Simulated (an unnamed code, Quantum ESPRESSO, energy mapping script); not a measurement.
# VCl2O: J from the energies of magnetic orders

Wanted: the magnetic order of VCl2O, its couplings and an estimate of its ordering temperature, by PBE, QE, GBRV.

Program: Quantum ESPRESSO 7.5. Level of theory: PBE; plane waves, collinear spin, no spin–orbit coupling. Results are calculated unless marked as measured.

### Step 1. Starting point

It takes space group Immm (No. 71, orthorhombic). The conventional cell has a = 3.518 Å, b = 3.642 Å, c = 13.089 Å, α = 90.00°, β = 90.00°, γ = 90.00°. Nearest to V lie 2 O at 1.82 Å and 4 Cl at 2.42 Å. Cl has 2 V at 2.42 Å nearest. O has 2 V at 1.82 Å nearest. Farther neighbours and most contacts between anions are not listed.

Coordinates:

```cif
data_structure
_symmetry_space_group_name_H-M 'P 1'
_symmetry_Int_Tables_number 1
_cell_length_a 7.0172
_cell_length_b 7.0172
_cell_length_c 7.0172
_cell_angle_alpha 150.967
_cell_angle_beta 149.917
_cell_angle_gamma 42.299
_cell_volume 83.85
loop_
_atom_site_label
_atom_site_type_symbol
_atom_site_fract_x
_atom_site_fract_y
_atom_site_fract_z
_atom_site_occupancy
V1 V 0.50000 0.00000 0.50000 1
Cl2 Cl 0.62718 0.62718 0.00000 1
Cl3 Cl 0.37282 0.37282 0.00000 1
O4 O 0.00000 0.00000 0.00000 1
```

The cell comes from a database of computed structures, and need not be the one that the compound takes in experiment.

No correction acts on the open shell here, which makes this the cheap baseline. These runs use Quantum ESPRESSO.

### Step 2. Order 1: parallel, cell A of 8 atoms

Each cell gets its own parallel run on the same mesh, so that most of the mesh error cancels in the differences.

The potential files are GBRV's for PBE; pw.x takes the functional from them.

The input, pw.in:

```
&control
  calculation = 'scf'
  prefix = 'pw'
  outdir = './tmp/'
  pseudo_dir = './pseudo/'
  verbosity = 'low'
/
&system
  ibrav = 0
  nat = 8
  ntyp = 3
  ecutwfc = 45
  ecutrho = 360
  nbnd = 48
  occupations = 'smearing'
  smearing = 'fd'
  degauss = 0.00367493
  nspin = 2
  starting_magnetization(1) = 0.1538
/
&electrons
  conv_thr = 2.0e-08
  electron_maxstep = 120
  mixing_beta = 0.3
  mixing_mode = 'plain'
/
ATOMIC_SPECIES
  V 50.9415 V.upf
  Cl 35.4500 Cl.upf
  O 15.9990 O.upf
CELL_PARAMETERS angstrom
  0.00000000 -3.64216000 0.00000000
  -1.75894400 1.82108000 -6.54454900
  7.03577600 0.00000000 0.00000000
ATOMIC_POSITIONS crystal
  V 0.50000000 0.00000000 0.00000000
  V 0.50000000 0.00000000 0.50000000
  Cl 0.37281800 0.74563600 0.68640900
  Cl 0.37281800 0.74563600 0.18640900
  Cl 0.62718200 0.25436400 0.81359100
  Cl 0.62718200 0.25436400 0.31359100
  O 0.00000000 0.00000000 0.00000000
  O 0.00000000 0.00000000 0.50000000
K_POINTS automatic
  7 7 4 0 0 0
```

Run with:

```
$ OMP_NUM_THREADS=1 mpirun -n 4 pw.x -nk 4 -in pw.in > pw.out
```

Log:

```text
Program PWSCF v.7.5 starts
[...]
unit-cell volume          =    1131.7418 (a.u.)^3
     number of atoms/cell      =            8
[...]
number of electrons       =        66.00
     number of Kohn-Sham states=           48
     kinetic-energy cutoff     =      45.0000  Ry
     charge density cutoff     =     360.0000  Ry
     scf convergence threshold =      2.0E-08
[...]
Exchange-correlation= SLA  PW   PBE  PBE
[...]
atomic species   magnetization
[...]
4 Sym. Ops., with inversion, found
[...]
number of k points=    60  Fermi-Dirac smearing, width (Ry)=  0.0037
[...]
iteration #  1     ecut=    45.00 Ry     beta= 0.30
[...]
total energy              =    -487.98733352 Ry
     estimated scf accuracy    <       2.10248770 Ry
     total magnetization       =     2.00 Bohr mag/cell
     absolute magnetization    =     2.45 Bohr mag/cell
     iteration #  2     ecut=    45.00 Ry     beta= 0.30
[...]
total energy              =    -488.09856248 Ry
     estimated scf accuracy    <       2.77327237 Ry
     total magnetization       =     2.18 Bohr mag/cell
     absolute magnetization    =     4.05 Bohr mag/cell
     iteration #  3     ecut=    45.00 Ry     beta= 0.30
[...]
total energy              =    -488.53353740 Ry
     estimated scf accuracy    <       0.30666987 Ry
     total magnetization       =     2.00 Bohr mag/cell
     absolute magnetization    =     2.73 Bohr mag/cell
     iteration #  4     ecut=    45.00 Ry     beta= 0.30
[...]
total energy              =    -488.54671947 Ry
     estimated scf accuracy    <       0.05485743 Ry
     total magnetization       =     2.00 Bohr mag/cell
     absolute magnetization    =     2.90 Bohr mag/cell
     iteration #  5     ecut=    45.00 Ry     beta= 0.30
[...]
total energy              =    -488.55350325 Ry
     estimated scf accuracy    <       0.05220565 Ry
     total magnetization       =     2.00 Bohr mag/cell
     absolute magnetization    =     3.02 Bohr mag/cell
     iteration #  6     ecut=    45.00 Ry     beta= 0.30
[...]
total energy              =    -488.56074349 Ry
     estimated scf accuracy    <       0.00213057 Ry
     total magnetization       =     2.00 Bohr mag/cell
     absolute magnetization    =     2.86 Bohr mag/cell
     iteration #  7     ecut=    45.00 Ry     beta= 0.30
[...]
total energy              =    -488.56083153 Ry
     estimated scf accuracy    <       0.00902579 Ry
     total magnetization       =     2.00 Bohr mag/cell
     absolute magnetization    =     2.82 Bohr mag/cell
     iteration #  8     ecut=    45.00 Ry     beta= 0.30
[...]
total energy              =    -488.56094732 Ry
     estimated scf accuracy    <       0.00166884 Ry
     total magnetization       =     2.00 Bohr mag/cell
     absolute magnetization    =     2.80 Bohr mag/cell
     iteration #  9     ecut=    45.00 Ry     beta= 0.30
[...]
total energy              =    -488.56115233 Ry
     estimated scf accuracy    <       0.00004887 Ry
     total magnetization       =     2.00 Bohr mag/cell
     absolute magnetization    =     2.80 Bohr mag/cell
     iteration # 10     ecut=    45.00 Ry     beta= 0.30
[...]
total energy              =    -488.56118880 Ry
     estimated scf accuracy    <       0.00000603 Ry
     total magnetization       =     2.00 Bohr mag/cell
     absolute magnetization    =     2.77 Bohr mag/cell
     iteration # 11     ecut=    45.00 Ry     beta= 0.30
[...]
total energy              =    -488.56119443 Ry
     estimated scf accuracy    <       0.00000314 Ry
     total magnetization       =     2.00 Bohr mag/cell
     absolute magnetization    =     2.76 Bohr mag/cell
     iteration # 12     ecut=    45.00 Ry     beta= 0.30
[...]
total energy              =    -488.56119701 Ry
     estimated scf accuracy    <       0.00000270 Ry
     total magnetization       =     2.00 Bohr mag/cell
     absolute magnetization    =     2.75 Bohr mag/cell
     iteration # 13     ecut=    45.00 Ry     beta= 0.30
[...]
total energy              =    -488.56119795 Ry
     estimated scf accuracy    <       0.00000061 Ry
     total magnetization       =     2.00 Bohr mag/cell
     absolute magnetization    =     2.74 Bohr mag/cell
     iteration # 14     ecut=    45.00 Ry     beta= 0.30
[...]
total energy              =    -488.56119815 Ry
     estimated scf accuracy    <       0.00000007 Ry
     total magnetization       =     2.00 Bohr mag/cell
     absolute magnetization    =     2.74 Bohr mag/cell
     iteration # 15     ecut=    45.00 Ry     beta= 0.30
[...]
Magnetic moment per site  (integrated on atomic sphere of radius R)
     atom   1 (R=0.206)  charge=  9.2341  magn=  0.8139
     atom   2 (R=0.206)  charge=  9.2335  magn=  0.8137
     atom   3 (R=0.274)  charge=  5.2806  magn= -0.0163
     atom   4 (R=0.274)  charge=  5.2805  magn= -0.0163
     atom   5 (R=0.274)  charge=  5.2805  magn= -0.0163
     atom   6 (R=0.274)  charge=  5.2806  magn= -0.0163
     atom   7 (R=0.206)  charge=  5.0235  magn= -0.1128
     atom   8 (R=0.206)  charge=  5.0241  magn= -0.1128
     End of self-consistent calculation
     Number of k-points >= 100: set verbosity='high' to print the bands.
     the Fermi energy is     3.6742 ev
!    total energy              =    -488.56119824 Ry
     estimated scf accuracy    <       0.00000001 Ry
     smearing contrib. (-TS)   =      -0.00217736 Ry
     internal energy E=F+TS    =    -488.55902088 Ry
     The total energy is F=E-TS. E is the sum of the following terms:
     one-electron contribution =    -382.01726328 Ry
     hartree contribution      =     209.55270568 Ry
     xc contribution           =     -91.17933118 Ry
     ewald contribution        =    -224.91513209 Ry
     total magnetization       =     2.00 Bohr mag/cell
     absolute magnetization    =     2.74 Bohr mag/cell
     convergence has been achieved in  15 iterations
=------------------------------------------------------------------------------=
   JOB DONE.
=------------------------------------------------------------------------------=
```

It took 4 min on 4 MPI ranks of Arm Neoverse V1, shared host; peak memory 1.4 GiB.

Spin moment in the sphere by atom:

| atom | spin moment in the sphere (μB) |
| --- | --- |
| V1 | 0.814 |
| V2 | 0.814 |
| Cl3 | -0.016 |
| Cl4 | -0.016 |
| Cl5 | -0.016 |
| Cl6 | -0.016 |
| O7 | -0.113 |
| O8 | -0.113 |

The run ends ferromagnetic.

### Step 3. Order 2: compensated +−, cell A of 8 atoms

This order reverses 2 of the 2 neighbours at 3.52 Å, 0 of the 2 neighbours at 3.64 Å and 4 of the 4 neighbours at 5.06 Å, counted for an average magnetic atom.

pw.in: that of step 2 with these lines changed.

```diff
@@ -10,6 +10,6 @@
   nat = 8
-  ntyp = 3
+  ntyp = 4
   ecutwfc = 45
   ecutrho = 360
-  nbnd = 48
+  nbnd = 46
   occupations = 'smearing'
@@ -19,2 +19,3 @@
   starting_magnetization(1) = 0.1538
+  starting_magnetization(2) = -0.1538
 /
@@ -27,3 +28,4 @@
 ATOMIC_SPECIES
-  V 50.9415 V.upf
+  V1 50.9415 V.upf
+  V2 50.9415 V.upf
   Cl 35.4500 Cl.upf
@@ -35,4 +37,4 @@
 ATOMIC_POSITIONS crystal
-  V 0.50000000 0.00000000 0.00000000
-  V 0.50000000 0.00000000 0.50000000
+  V1 0.50000000 0.00000000 0.00000000
+  V2 0.50000000 0.00000000 0.50000000
   Cl 0.37281800 0.74563600 0.68640900
```

Log:

```text
[banner, memory and clock lines left out]
Program PWSCF v.7.5 starts
[...]
unit-cell volume          =    1131.7418 (a.u.)^3
     number of atoms/cell      =            8
[...]
number of electrons       =        66.00
     number of Kohn-Sham states=           46
     kinetic-energy cutoff     =      45.0000  Ry
     charge density cutoff     =     360.0000  Ry
     scf convergence threshold =      2.0E-08
[...]
Exchange-correlation= SLA  PW   PBE  PBE
[...]
atomic species   magnetization
[...]
4 Sym. Ops., with inversion, found
[...]
number of k points=    60  Fermi-Dirac smearing, width (Ry)=  0.0037
[...]
iteration #  1     ecut=    45.00 Ry     beta= 0.30
[...]
total energy              =    -487.99290243 Ry
     estimated scf accuracy    <       2.07705888 Ry
     total magnetization       =    -0.00 Bohr mag/cell
     absolute magnetization    =     2.33 Bohr mag/cell
     iteration #  2     ecut=    45.00 Ry     beta= 0.30
[...]
total energy              =    -488.10167947 Ry
     estimated scf accuracy    <       2.69777912 Ry
     total magnetization       =     0.00 Bohr mag/cell
     absolute magnetization    =     3.86 Bohr mag/cell
     iteration #  3     ecut=    45.00 Ry     beta= 0.30
[...]
total energy              =    -488.53205575 Ry
     estimated scf accuracy    <       0.31085722 Ry
     total magnetization       =    -0.00 Bohr mag/cell
     absolute magnetization    =     2.58 Bohr mag/cell
[...]
total energy              =    -488.56078364 Ry
[...]
iteration # 17     ecut=    45.00 Ry     beta= 0.30
[...]
total energy              =    -488.56078365 Ry
     estimated scf accuracy    <       0.00000005 Ry
     total magnetization       =    -0.00 Bohr mag/cell
     absolute magnetization    =     2.51 Bohr mag/cell
     iteration # 18     ecut=    45.00 Ry     beta= 0.30
[...]
Magnetic moment per site  (integrated on atomic sphere of radius R)
     atom   1 (R=0.206)  charge=  9.2314  magn=  0.7555
     atom   2 (R=0.206)  charge=  9.2308  magn= -0.7554
     atom   3 (R=0.274)  charge=  5.2806  magn= -0.0001
[...]
atom   7 (R=0.206)  charge=  5.0241  magn= -0.0944
     atom   8 (R=0.206)  charge=  5.0246  magn=  0.0944
     End of self-consistent calculation
     Number of k-points >= 100: set verbosity='high' to print the bands.
     the Fermi energy is     3.6692 ev
!    total energy              =    -488.56078366 Ry
     estimated scf accuracy    <          1.3E-09 Ry
     smearing contrib. (-TS)   =      -0.00163275 Ry
     internal energy E=F+TS    =    -488.55915092 Ry
     The total energy is F=E-TS. E is the sum of the following terms:
     one-electron contribution =    -381.93837694 Ry
     hartree contribution      =     209.46652658 Ry
     xc contribution           =     -91.17216846 Ry
     ewald contribution        =    -224.91513209 Ry
     total magnetization       =     0.00 Bohr mag/cell
     absolute magnetization    =     2.51 Bohr mag/cell
     convergence has been achieved in  18 iterations
```

The job ended after 4.6 min (4 MPI ranks; peak memory 1.4 GiB; 18 min of CPU time).

Spin moment in the sphere by atom:

| atom | spin moment in the sphere (μB) |
| --- | --- |
| V1 | 0.755 |
| V2 | -0.755 |
| Cl3 | 0.000 |
| Cl4 | 0.000 |
| Cl5 | 0.000 |
| Cl6 | 0.000 |
| O7 | -0.094 |
| O8 | 0.094 |

The run ends antiferromagnetic, 0.97 meV a magnetic atom above the parallel order of its cell (energies taken at zero occupation width, not the printed F).

### Step 4. Parallel start in cell B (8 atoms)

The parallel order again, as the reference for this cell.

This run holds the same structure in another cell (a 3.642 → 3.518 Å, c 7.036 → 7.284 Å, α 104.5 → 105.0°, γ 105.0 → 104.5°).

The input, pw.in:

```
&control
  calculation = 'scf'
  prefix = 'pw'
  outdir = './tmp/'
  pseudo_dir = './pseudo/'
  verbosity = 'low'
/
&system
  ibrav = 0
  nat = 8
  ntyp = 3
  ecutwfc = 45
  ecutrho = 360
  nbnd = 48
  occupations = 'smearing'
  smearing = 'fd'
  degauss = 0.00367493
  nspin = 2
  starting_magnetization(1) = 0.1538
/
&electrons
  conv_thr = 2.0e-08
  electron_maxstep = 120
  mixing_beta = 0.3
  mixing_mode = 'plain'
/
ATOMIC_SPECIES
  V 50.9415 V.upf
  Cl 35.4500 Cl.upf
  O 15.9990 O.upf
CELL_PARAMETERS angstrom
  3.51788800 0.00000000 0.00000000
  -1.75894400 1.82108000 6.54454900
  0.00000000 -7.28432000 0.00000000
ATOMIC_POSITIONS crystal
  V 0.00000000 0.00000000 0.25000000
  V 0.00000000 0.00000000 0.75000000
  Cl 0.62718200 0.25436400 0.81359100
  Cl 0.62718200 0.25436400 0.31359100
  Cl 0.37281800 0.74563600 0.68640900
  Cl 0.37281800 0.74563600 0.18640900
  O 0.00000000 0.00000000 0.50000000
  O 0.00000000 0.00000000 0.00000000
K_POINTS automatic
  7 7 4 0 0 0
```

Log:

```text
[banner, memory and clock lines left out]
Program PWSCF v.7.5 starts
[...]
unit-cell volume          =    1131.7418 (a.u.)^3
     number of atoms/cell      =            8
[...]
number of electrons       =        66.00
     number of Kohn-Sham states=           48
     kinetic-energy cutoff     =      45.0000  Ry
     charge density cutoff     =     360.0000  Ry
[...]
internal energy E=F+TS    =    -488.55904585 Ry
     The total energy is F=E-TS. E is the sum of the following terms:
     one-electron contribution =    -382.01262112 Ry
     hartree contribution      =     209.55038962 Ry
     xc contribution           =     -91.18168226 Ry
     ewald contribution        =    -224.91513209 Ry
     total magnetization       =     2.00 Bohr mag/cell
     absolute magnetization    =     2.73 Bohr mag/cell
     convergence has been achieved in  14 iterations
[key lines of the parts left out:]
!    total energy              =    -488.56098432 Ry
the Fermi energy is     3.6862 ev
```

Run time: 3.8 min. Hardware: 4 MPI ranks; peak memory 1.5 GiB.

The run ends ferromagnetic. For each magnetic atom its energy differs from the parallel run of the first cell by 0.64 meV, an error that one common reference would have brought in.

### Step 5. Order 4: compensated +−, cell B of 8 atoms

This order reverses 0 of the 2 neighbours at 3.52 Å, 2 of the 2 neighbours at 3.64 Å and 4 of the 4 neighbours at 5.06 Å, counted for an average magnetic atom.

pw.in: that of step 4 with these lines changed.

```diff
@@ -10,6 +10,6 @@
   nat = 8
-  ntyp = 3
+  ntyp = 4
   ecutwfc = 45
   ecutrho = 360
-  nbnd = 48
+  nbnd = 46
   occupations = 'smearing'
@@ -19,2 +19,3 @@
   starting_magnetization(1) = 0.1538
+  starting_magnetization(2) = -0.1538
 /
@@ -27,3 +28,4 @@
 ATOMIC_SPECIES
-  V 50.9415 V.upf
+  V1 50.9415 V.upf
+  V2 50.9415 V.upf
   Cl 35.4500 Cl.upf
@@ -35,4 +37,4 @@
 ATOMIC_POSITIONS crystal
-  V 0.00000000 0.00000000 0.25000000
-  V 0.00000000 0.00000000 0.75000000
+  V1 0.00000000 0.00000000 0.25000000
+  V2 0.00000000 0.00000000 0.75000000
   Cl 0.62718200 0.25436400 0.81359100
```

Log:

```text
[banner, memory and clock lines left out]
Program PWSCF v.7.5 starts
[...]
unit-cell volume          =    1131.7418 (a.u.)^3
     number of atoms/cell      =            8
[...]
number of electrons       =        66.00
     number of Kohn-Sham states=           46
     kinetic-energy cutoff     =      45.0000  Ry
     charge density cutoff     =     360.0000  Ry
[...]
internal energy E=F+TS    =    -488.55702027 Ry
     The total energy is F=E-TS. E is the sum of the following terms:
     one-electron contribution =    -381.96883527 Ry
     hartree contribution      =     209.50922804 Ry
     xc contribution           =     -91.18228094 Ry
     ewald contribution        =    -224.91513209 Ry
     total magnetization       =    -0.00 Bohr mag/cell
     absolute magnetization    =     2.32 Bohr mag/cell
     convergence has been achieved in  14 iterations
[key lines of the parts left out:]
!    total energy              =    -488.55820994 Ry
the Fermi energy is     3.7443 ev
```

It took 3.7 min on 4 MPI ranks; peak memory 1.5 GiB; 15 min of CPU time.

The run ends antiferromagnetic, 16.33 meV a magnetic atom above the parallel order of its cell (energies taken at zero occupation width, not the printed F).

### Step 6. Parallel start in cell C (8 atoms)

The parallel order again, as the reference for this cell.

This run holds the same structure in another cell (a 3.518 → 5.064 Å, b 7.017 → 5.064 Å, c 7.284 → 7.017 Å, α 105.0 → 89.3°, β 90.0 → 68.9°, γ 104.5 → 88.0°).

The input, pw.in:

```
&control
  calculation = 'scf'
  prefix = 'pw'
  outdir = './tmp/'
  pseudo_dir = './pseudo/'
  verbosity = 'low'
/
&system
  ibrav = 0
  nat = 8
  ntyp = 3
  ecutwfc = 45
  ecutrho = 360
  nbnd = 48
  occupations = 'smearing'
  smearing = 'fd'
  degauss = 0.00367493
  nspin = 2
  starting_magnetization(1) = 0.1538
/
&electrons
  conv_thr = 2.0e-08
  electron_maxstep = 120
  mixing_beta = 0.3
  mixing_mode = 'plain'
/
ATOMIC_SPECIES
  V 50.9415 V.upf
  Cl 35.4500 Cl.upf
  O 15.9990 O.upf
CELL_PARAMETERS angstrom
  -3.51788800 3.64216000 0.00000000
  3.51788800 3.64216000 0.00000000
  -1.75894400 1.82108000 -6.54454900
ATOMIC_POSITIONS crystal
  V 0.25000000 0.25000000 0.00000000
  V 0.75000000 0.75000000 0.00000000
  Cl 0.62718200 0.00000000 0.74563600
  Cl 0.12718200 0.50000000 0.74563600
  Cl 0.37281800 0.00000000 0.25436400
  Cl 0.87281800 0.50000000 0.25436400
  O 0.00000000 0.00000000 0.00000000
  O 0.50000000 0.50000000 0.00000000
K_POINTS automatic
  5 5 5 0 0 0
```

Log:

```text
[banner, memory and clock lines left out]
Program PWSCF v.7.5 starts
[...]
unit-cell volume          =    1131.7418 (a.u.)^3
     number of atoms/cell      =            8
[...]
number of electrons       =        66.00
     number of Kohn-Sham states=           48
     kinetic-energy cutoff     =      45.0000  Ry
     charge density cutoff     =     360.0000  Ry
[...]
internal energy E=F+TS    =    -488.55889691 Ry
     The total energy is F=E-TS. E is the sum of the following terms:
     one-electron contribution =    -382.00756634 Ry
     hartree contribution      =     209.54638322 Ry
     xc contribution           =     -91.18258169 Ry
     ewald contribution        =    -224.91513209 Ry
     total magnetization       =     2.00 Bohr mag/cell
     absolute magnetization    =     2.72 Bohr mag/cell
     convergence has been achieved in  15 iterations
[key lines of the parts left out:]
!    total energy              =    -488.56072127 Ry
the Fermi energy is     3.6893 ev
```

It took 3.1 min on 4 MPI ranks; peak memory 1.3 GiB; 13 min of CPU time.

The run ends ferromagnetic. For each magnetic atom its energy differs from the parallel run of the first cell by 2.04 meV, an error that one common reference would have brought in.

(Part 1 of 2 ends here.)

[Logs and program files are shortened in this print: banners, set-up blocks, solver, clock and traceback lines can be left out without a mark of their own.]

[Logs are printed without paths, hosts, clocks, repeated set-up lines and the standing remarks that a program may print on its own settings, such as how far it seeks lower states.]

[Hosts, paths, dates, database ids (printed as entryN), source tags and the programs' standing remarks are cut or masked in the printed files.]

[Where a cell is said to come from a database of computed structures, the database is the Materials Project.]
